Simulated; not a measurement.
## LiCl: convergence and level of theory in optics

Aim: to see which settings the spectrum of LiCl depends on, and what each costs. The cell comes from an older database entry, whose edges can differ from later determinations, mostly by under a per cent.

Method: DFT, PBE, plane-wave PAW, default files, scalar-relativistic, independent-particle optical response without local fields.

Report form: the programs' logs are mostly left out.

The database entry behind the starting cell differs from later determinations by our own check (0.1 to 0.3 % short, probably kX units), so it need not match the best structure at ambient conditions.

In doubt: masses and optical values from hybrid runs of this build are listed as unsure, which bears on optical spectra.

**1. Set-up**

It takes space group Fm-3m (No. 225, cubic). Conventional cell: a = 5.130 Å, b = 5.130 Å, c = 5.130 Å, α = 90.00°, β = 90.00°, γ = 90.00°. Nearest to Cl lie 6 Li at 2.56 Å. Nearest to Li lie 6 Cl at 2.56 Å. Farther neighbours and most contacts between anions are not listed.

Coordinates:

```cif
data_structure
_symmetry_space_group_name_H-M 'Fm-3m'
_symmetry_Int_Tables_number 225
_cell_length_a 5.1295
_cell_length_b 5.1295
_cell_length_c 5.1295
_cell_angle_alpha 90.000
_cell_angle_beta 90.000
_cell_angle_gamma 90.000
_cell_volume 134.97
loop_
_atom_site_label
_atom_site_type_symbol
_atom_site_symmetry_multiplicity
_atom_site_Wyckoff_symbol
_atom_site_fract_x
_atom_site_fract_y
_atom_site_fract_z
_atom_site_occupancy
Cl1 Cl 4 b 0.50000 0.00000 0.00000 1
Li1 Li 4 a 0.00000 0.00000 0.00000 1
```

**2. Spectrum**

With the density converged, the vertical transitions are summed over the zone.

File input.yaml:

```yaml
crystal:
  lattice:
    - [0.0, 2.56477, 2.56477]
    - [2.56477, 0.0, 2.56477]
    - [2.56477, 2.56477, 0.0]
  atoms:
    - { symbol: Cl, position: [0.5, 0.5, 0.5] }
    - { symbol: Li, position: [0.0, 0.0, 0.0] }
kpoints:
  mp_grid: { grid: [8, 8, 8] }
scf:
  occupations: { method: fixed }
hamiltonian:
  xc: pbe
  pseudopotentials: { kind: paw }
output:
  optics:
    e_range: [0, 20]
    de: 0.05
    sigma: 0.1
    nscf_kmesh: { grid: [10, 10, 10] }
    bands: { spectra_wanted_up_to: 20 }
```

Run with:

```bash
$ dft run input.yaml --threads 4 --pin off --max-ram 8192MiB --backend cpu --events-out ev --progress --plain --runs-dir out
```

The job ended after 2.5 s (4 threads of Intel Xeon Platinum 8488C (Sapphire Rapids), shared host; peak memory 0.6 GiB; 8.5 s of CPU time).

Read-outs, printed or worked out from the files:

- electronic dielectric constant ε∞, mean over x, y and z (by symmetry where fewer were run): 3.246
- absorption onset, first axis (α over 10⁴ cm⁻¹, or the direct gap if that lies higher): 6.328 eV
- main peak of Im epsilon, first axis: 9.874 eV
- least direct gap on the mesh: 6.328 eV
- bands summed: 21
- spectra valid up to: 28.80 eV
- program's estimate of the k-sum error in Im epsilon: 0.07 %
- electrons in the f-sum: 7.286

The Im ε, any direction has structure finer than the step of the table below, so its rows give means over 0.5 eV, whole bins alone (the curve runs from 0 to 20 eV). Peaks (eV: height): 9.05: 7.93, 9.85: 8.38.

The Im ε, any direction by photon energy; means over each step:

photon energy (eV), Im ε, any direction and a bar:
```
      5.5       0.00 
      6.0       0.00 
      6.5       0.32 #
      7.0       1.55 ######
      7.5       4.28 ################
      8.0       4.16 ################
      8.5       4.62 ##################
      9.0       6.80 ##########################
      9.5       4.58 ##################
     10.0       7.85 ##############################
     10.5       7.01 ###########################
     11.0       5.30 ####################
     11.5       4.90 ###################
     12.0       4.18 ################
     12.5       2.59 ##########
     13.0       2.13 ########
     13.5       1.21 #####
     14.0       0.95 ####
     14.5       0.76 ###
     15.0       0.70 ###
     15.5       0.74 ###
     16.0       0.71 ###
     16.5       0.75 ###
     17.0       0.79 ###
     17.5       0.74 ###
     18.0       0.65 ##
     18.5       0.55 ##
     19.0       0.63 ##
     19.5       0.78 ###
```

**3. Base functional on a coarse mesh, 8×8×8**

A hybrid is affordable only on a coarse mesh and without interpolation, so the base functional is run as a yardstick in that way too.

input.yaml, the sections that differ from step 2:

```yaml
kpoints:
  mp_grid: { grid: [6, 6, 6] }
scf:
  occupations: { method: fixed }
  n_extra_bands: 12
output:
  optics:
    e_range: [0, 12]
    de: 0.05
    sigma: 0.2
    nscf_kmesh: { grid: [8, 8, 8] }
    kdotp_interpolation: "off"
    bands: scf
# crystal, hamiltonian: as in step 2
```

It took 0.76 s on 4 threads; peak memory 0.29 GiB.

Numbers from this step:

```
electronic dielectric constant ε∞, mean over x, y and z (by symmetry where fewer were run) : 3.230
bands summed                                                                               : 17
spectra valid up to                                                                        : 22.41 eV
electrons in the f-sum                                                                     : 7.040
```

The sum runs over mesh points 0.27 Å⁻¹ apart with no interpolation, so peaks are partly noise of the mesh and static values carry its error.

The runs together. Table of Im ε by photon energy; read off at these points:

```
photon energy (eV)  base run  base functional on a coarse mesh, 8×8×8
               5.0         0                                        0
               6.0         0                                   0.0124
               7.0      1.24                                     1.84
               8.0      4.13                                     5.28
               8.8      5.64                                     8.35
               9.0      7.91                                     6.21
               9.8      8.05                                     7.24
              10.0      7.98                                     9.16
              11.0      4.97                                     5.05
              11.6      5.15                                     5.98
              12.0      4.28                                     3.93
              13.0      2.34                                        -
              14.0     0.943                                        -
              15.0     0.699                                        -
              16.0     0.699                                        -
              17.0     0.779                                        -
              18.0     0.646                                        -
              19.0     0.625                                        -
              20.0     0.574                                        -
```

ε∞ goes from 3.25 to 3.23 and the least direct gap stays at 6.33 eV, in 30 % of the base run's time. The lines are 0.2 eV wide here and 0.1 eV there, which moves peaks by itself. This run lacks the estimate for the higher bands; the summed bands alone gave 3.23 in the other.

**4. Hybrid HSE06**

A hybrid functional mixes in exact exchange, which opens the gap towards quasiparticle values at a higher cost.

This step: DFT, HSE06, plane-wave PAW, default files, scalar-relativistic, independent-particle optical response without local fields.

Changes to input.yaml since step 3:

```diff
@@ -14,3 +14,3 @@
 hamiltonian:
-  xc: pbe
+  xc: hse06
   pseudopotentials: { kind: paw }
@@ -22,3 +22,2 @@
     nscf_kmesh: { grid: [8, 8, 8] }
-    kdotp_interpolation: "off"
     bands: scf
```

Run time: 2.1 min. Hardware: 4 threads; peak memory 0.91 GiB; 7.9 min of CPU time.

Numbers from this step:

- electronic dielectric constant ε∞, mean over x, y and z (by symmetry where fewer were run): 2.852
- least direct gap on the mesh: 7.725 eV
- spectra valid up to: 16.14 eV
- electrons in the f-sum: 7.894

The sum runs over mesh points 0.27 Å⁻¹ apart with no interpolation, so peaks are partly noise of the mesh and static values carry its error.

The Im ε has structure finer than the step of the table below, so its rows give means over 0.25 eV, whole bins alone (the curve runs from 0 to 12 eV). Peaks (eV: height): yardstick 7.750: 5.48, 8.850: 8.52, 9.950: 9.30, 10.550: 7.79, 11.600: 5.98; hybrid HSE06 9.500: 4.80, 10.350: 7.78, 11.500: 9.19.

The runs together. The Im ε by photon energy; means over each step:

```
photon energy (eV)  yardstick  hybrid HSE06
              5.75     2.3e-4             0
              6.00     0.0207             0
              6.25      0.142             0
              6.50      0.194             0
              6.75      0.900             0
              7.00       1.87             0
              7.25       2.79       0.00173
              7.50       3.14        0.0524
              7.75       5.17         0.139
              8.00       5.19         0.270
              8.25       3.46          1.11
              8.50       3.61          1.86
              8.75       7.31          2.43
              9.00       6.26          3.17
              9.25       4.39          4.59
              9.50       5.88          4.55
              9.75       6.74          2.79
             10.00       8.61          3.36
             10.25       6.17          6.73
             10.50       7.43          5.67
             10.75       6.45          3.94
             11.00       4.97          5.29
             11.25       3.74          5.80
             11.50       5.45          8.48
             11.75       5.03          5.50
```

Against “base functional on a coarse mesh, 8×8×8”: ε∞ goes from 3.23 to 2.85 and the least direct gap goes from 6.33 to 7.73 eV, at 165 times that run's time.

**5. Functional LDA**

Another local or semilocal functional on the same cell shows how much of the result is the choice of functional.

This step: DFT, LDA, plane-wave PAW, default files, scalar-relativistic, independent-particle optical response without local fields.

File input.yaml:

```yaml
crystal:
  lattice:
    - [0.0, 2.56477, 2.56477]
    - [2.56477, 0.0, 2.56477]
    - [2.56477, 2.56477, 0.0]
  atoms:
    - { symbol: Cl, position: [0.5, 0.5, 0.5] }
    - { symbol: Li, position: [0.0, 0.0, 0.0] }
kpoints:
  mp_grid: { grid: [8, 8, 8] }
scf:
  occupations: { method: fixed }
hamiltonian:
  xc: lda
  pseudopotentials: { kind: paw }
output:
  optics:
    e_range: [0, 20]
    de: 0.05
    sigma: 0.1
    nscf_kmesh: { grid: [10, 10, 10] }
    bands: { spectra_wanted_up_to: 20 }
```

It took 2.7 s on 4 threads; peak memory 0.62 GiB.

Read-outs, printed or worked out from the files:

```
electronic dielectric constant ε∞, mean over x, y and z (by symmetry where fewer were run) : 3.389
absorption onset, first axis (α over 10⁴ cm⁻¹, or the direct gap if that lies higher)      : 5.986 eV
main peak of Im epsilon, first axis                                                        : 9.615 eV
least direct gap on the mesh                                                               : 5.986 eV
bands summed                                                                               : 22
spectra valid up to                                                                        : 28.92 eV
electrons in the f-sum                                                                     : 7.322
```

The Im ε has structure finer than the step of the table below, so its rows give means over 1 eV, whole bins alone (the curve runs from 0 to 20 eV). Peaks (eV: height): base run 9.1: 7.93, 9.8: 8.38; functional LDA 8.8: 7.86, 9.6: 8.59.

The runs together. Table of Im ε by photon energy; means over each step:

```
photon energy (eV)  base run  functional LDA
                 5         0               0
                 6    0.0427           0.230
                 7      1.94            3.45
                 8      4.25            4.55
                 9      5.74            5.81
                10      6.86            7.46
                11      5.59            5.13
                12      4.06            3.47
                13      1.99            1.68
                14     0.953           0.840
                15     0.713           0.712
                16     0.722           0.702
                17     0.781           0.744
                18     0.651           0.620
                19     0.666           0.661
```

ε∞ goes from 3.25 to 3.39, the least direct gap goes from 6.33 to 5.99 eV, the onset goes from 6.33 to 5.99 eV and the main peak goes from 9.87 to 9.62 eV, at about the same cost.

**6. Functional r2SCAN**

The geometry of step 2 again, with the functional and the cutoff changed.

One rung up from the GGA: a meta-GGA.

This step: DFT, r2SCAN, plane-wave PAW, default files, scalar-relativistic, independent-particle optical response without local fields.

Changes to input.yaml since step 5:

```diff
@@ -13,3 +13,3 @@
 hamiltonian:
-  xc: lda
+  xc: r2scan
   pseudopotentials: { kind: paw }
```

Total energies of two functionals don't compare. The cutoff isn't typed and follows the default for these files.

Elapsed: 3.9 s, on 4 threads; peak memory 0.71 GiB.

Read-outs, printed or worked out from the files:

- electronic dielectric constant ε∞, mean over x, y and z (by symmetry where fewer were run): 3.005
- absorption onset, first axis (α over 10⁴ cm⁻¹, or the direct gap if that lies higher): 7.227 eV
- main peak of Im epsilon, first axis: 10.70 eV
- least direct gap on the mesh: 7.227 eV
- bands summed: 21
- spectra valid up to: 30.49 eV
- electrons in the f-sum: 7.643

The Im ε has structure finer than the step of the table below, so its rows give means over 0.5 eV, whole bins alone (the curve runs from 0 to 20 eV). Peaks (eV: height): base run 9.05: 7.93, 9.85: 8.38; functional r2SCAN 9.80: 7.71, 10.70: 7.93.

The runs together. Table of Im ε by photon energy; means over each step:

```
photon energy (eV)  base run  functional r2SCAN
               5.5         0                  0
               6.0   0.00144                  0
               6.5     0.317                  0
               7.0      1.55             0.0124
               7.5      4.28              0.385
               8.0      4.16               2.35
               8.5      4.62               3.97
               9.0      6.80               3.94
               9.5      4.58               5.37
              10.0      7.85               6.30
              10.5      7.01               5.56
              11.0      5.30               7.03
              11.5      4.90               6.47
              12.0      4.18               4.52
              12.5      2.59               4.80
              13.0      2.13               3.47
              13.5      1.21               2.37
              14.0     0.950               1.99
              14.5     0.759               1.20
              15.0     0.702              0.960
              15.5     0.738              0.762
              16.0     0.715              0.680
              16.5     0.747              0.721
              17.0     0.787              0.700
              17.5     0.741              0.749
              18.0     0.649              0.763
              18.5     0.554              0.719
              19.0     0.628              0.610
              19.5     0.780              0.510
```

ε∞ goes from 3.25 to 3.01, the least direct gap goes from 6.33 to 7.23 eV, the onset goes from 6.33 to 7.23 eV and the main peak goes from 9.87 to 10.7 eV, at 1.6 times the base run's time.

**7. Static response with local fields, r2SCAN**

A static field by perturbation theory: the induced potential is included, and the Born charges come with it.

This step: DFT, r2SCAN, plane-wave PAW, default files, scalar-relativistic, static field response by perturbation theory with local fields.

input.yaml, the sections that differ from step 6:

```yaml
dielectric: {}
# crystal, kpoints, scf, hamiltonian: as in step 6
# output: removed
```

Elapsed: 2.3 s, on 4 threads; peak memory 0.61 GiB.

Read-outs, printed or worked out from the files:

```
electronic dielectric constant ε∞, mean over x, y and z (by symmetry where fewer were run) : 2.815
```

ε∞ with local fields:

```
2.81 0.00 0.00
0.00 2.81 0.00
0.00 0.00 2.81
```

Diagonal elements. Born, by row:

```
atom  Z*xx (e)  Z*yy (e)  Z*zz (e)
 Cl1    -1.173    -1.173    -1.173
 Li2     1.173     1.173     1.173
```

The ε∞ with local fields is isotropic, 2.81.

**8. Cost and result**

Missteps, static runs and runs along another axis are left out of this table.

Times are for 4 threads of Intel Xeon Platinum 8488C (Sapphire Rapids), shared host. Results by setting:

```
no.                                                        run  electronic dielectric constant ε∞, mean over x, y and z (by symmetry where fewer were run)  least direct gap on the mesh (eV)     time  memory (GiB)
  1                                                   spectrum                                                                                       3.246                              6.328    2.5 s          0.60
  2  base functional on a coarse mesh, 8×8×8 (k not converged)                                                                                       3.230                              6.328   0.76 s          0.29
  3                             hybrid HSE06 (k not converged)                                                                                       2.852                              7.725  2.1 min          0.91
  4                                             functional LDA                                                                                       3.389                              5.986    2.7 s          0.62
  5                                          functional r2SCAN                                                                                       3.005                              7.227    3.9 s          0.71
```

**9. Summary of results**

* electronic dielectric constant ε∞, mean over x, y and z (by symmetry where fewer were run) (independent particles): 3.25
* absorption onset, first axis (α over 10⁴ cm⁻¹, or the direct gap if that lies higher): 6.33 eV
* main peak of Im epsilon, first axis: 9.87 eV
* electronic dielectric constant ε∞, mean over x, y and z (by symmetry where fewer were run) (static response with local fields, r2SCAN): 2.81

What this shows: ε∞ moves most in “hybrid HSE06, against base functional on a coarse mesh, 8×8×8” (-12 %), “functional r2SCAN” (-7 %) and “functional LDA” (+4 %). Absorption passes 10⁴ cm⁻¹ from the direct gap on, 6.33 eV, in the ultraviolet, so the visible is passed. Across the runs of step 8 the electronic dielectric constant ε∞, mean over x, y and z (by symmetry where fewer were run) runs from 2.85 (hybrid HSE06 (k not converged)) to 3.39 (functional LDA), while the wall time spans a factor of 165. In the base spectrum excitons and phonon-assisted transitions are missing, and so are local fields; PBE gaps are as a rule too small, which pulls the onset down and ε∞ up. In the base run ε includes the program's bounded estimate of what the bands above those summed add.

[Logs are printed without paths, hosts, clocks, repeated set-up lines and the standing remarks that a program may print on its own settings, such as how far it seeks lower states.]

[Hosts, paths, dates, database ids (printed as entryN), source tags and the programs' standing remarks are cut or masked in the printed files.]
